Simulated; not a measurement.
# Calculated records

### EuH2O2 (model structure) sheet: optical absorption

The cell holds 5 atoms: 1 Eu, 2 O and 2 H. Its edges and angles: a = 3.917 Å, b = 3.917 Å, c = 19.320 Å, α = 90.0°, β = 90.0°, γ = 120.0°. All Ca replaced by Eu in a single layer of CaH2O2. Vacuum lies along c.

```
Eu O H
1.0
     3.91662    0.00000    0.00000
    -1.95831    3.39189    0.00000
     0.00000    0.00000   19.32000
Eu O H
1 2 2
Direct
  0.66667 0.33333 0.50000
  0.00000 0.00000 0.56171
  0.33333 0.66667 0.43829
  0.00000 0.00000 0.61180
  0.33333 0.66667 0.38820
```

| Quantity | Value |
| --- | --- |
| method | DFT, PBE+U, plane-wave PAW, default files, scalar-relativistic, independent-particle optical response without local fields (and 2 further levels or steps) |
| program | unnamed code |
| settings of one run | response mesh 12×12×1, line width 0.05 eV, cutoff 420 eV, Gaussian occupations, smearing width 0.02 eV, geometry relaxed, collinear spin, starting moments 7 0 0 0 0 μB |
| cost | 3 runs, 85 s in all on 4 threads of Intel Xeon Platinum 8488C (Sapphire Rapids), shared host (the runs of this entry) |
| notes | The run is spin-polarised, with a total moment of 7.00 μB a cell (absolute 7.10). Values taken over the cell’s volume include its vacuum. The program’s warnings: optics gap not shown off mesh. Excitons and phonon-assisted transitions are missing, and so are local fields. Spin-orbit coupling is left out although heavy atoms are present. The magnetic state comes from one start and need not be the lowest. |
| gap on the path | 1.23 eV |
| static polarisability along x | 0.901 Å |
| onset (0.5 % absorbance, or the direct gap if higher) | 3.57 eV |
| strongest absorbance peak | 11.2 eV |
| peak absorbance | 9.60 % |

At this level (PBE+U, independent particles) the EuH2O2 sheet has a static in-plane polarisability of 0.90 Å and absorbs 0.1 % of green light at normal incidence. The absorbance passes 0.5 % only at 3.57 eV, 2.34 eV above the least direct gap: the lowest transitions are weak or forbidden for this polarisation, or few states take part.

[Logs are printed without paths, hosts, clocks, repeated set-up lines and the standing remarks that a program may print on its own settings, such as how far it seeks lower states.]

[Hosts, paths, dates, database ids (printed as entryN), source tags and the programs' standing remarks are cut or masked in the printed files.]
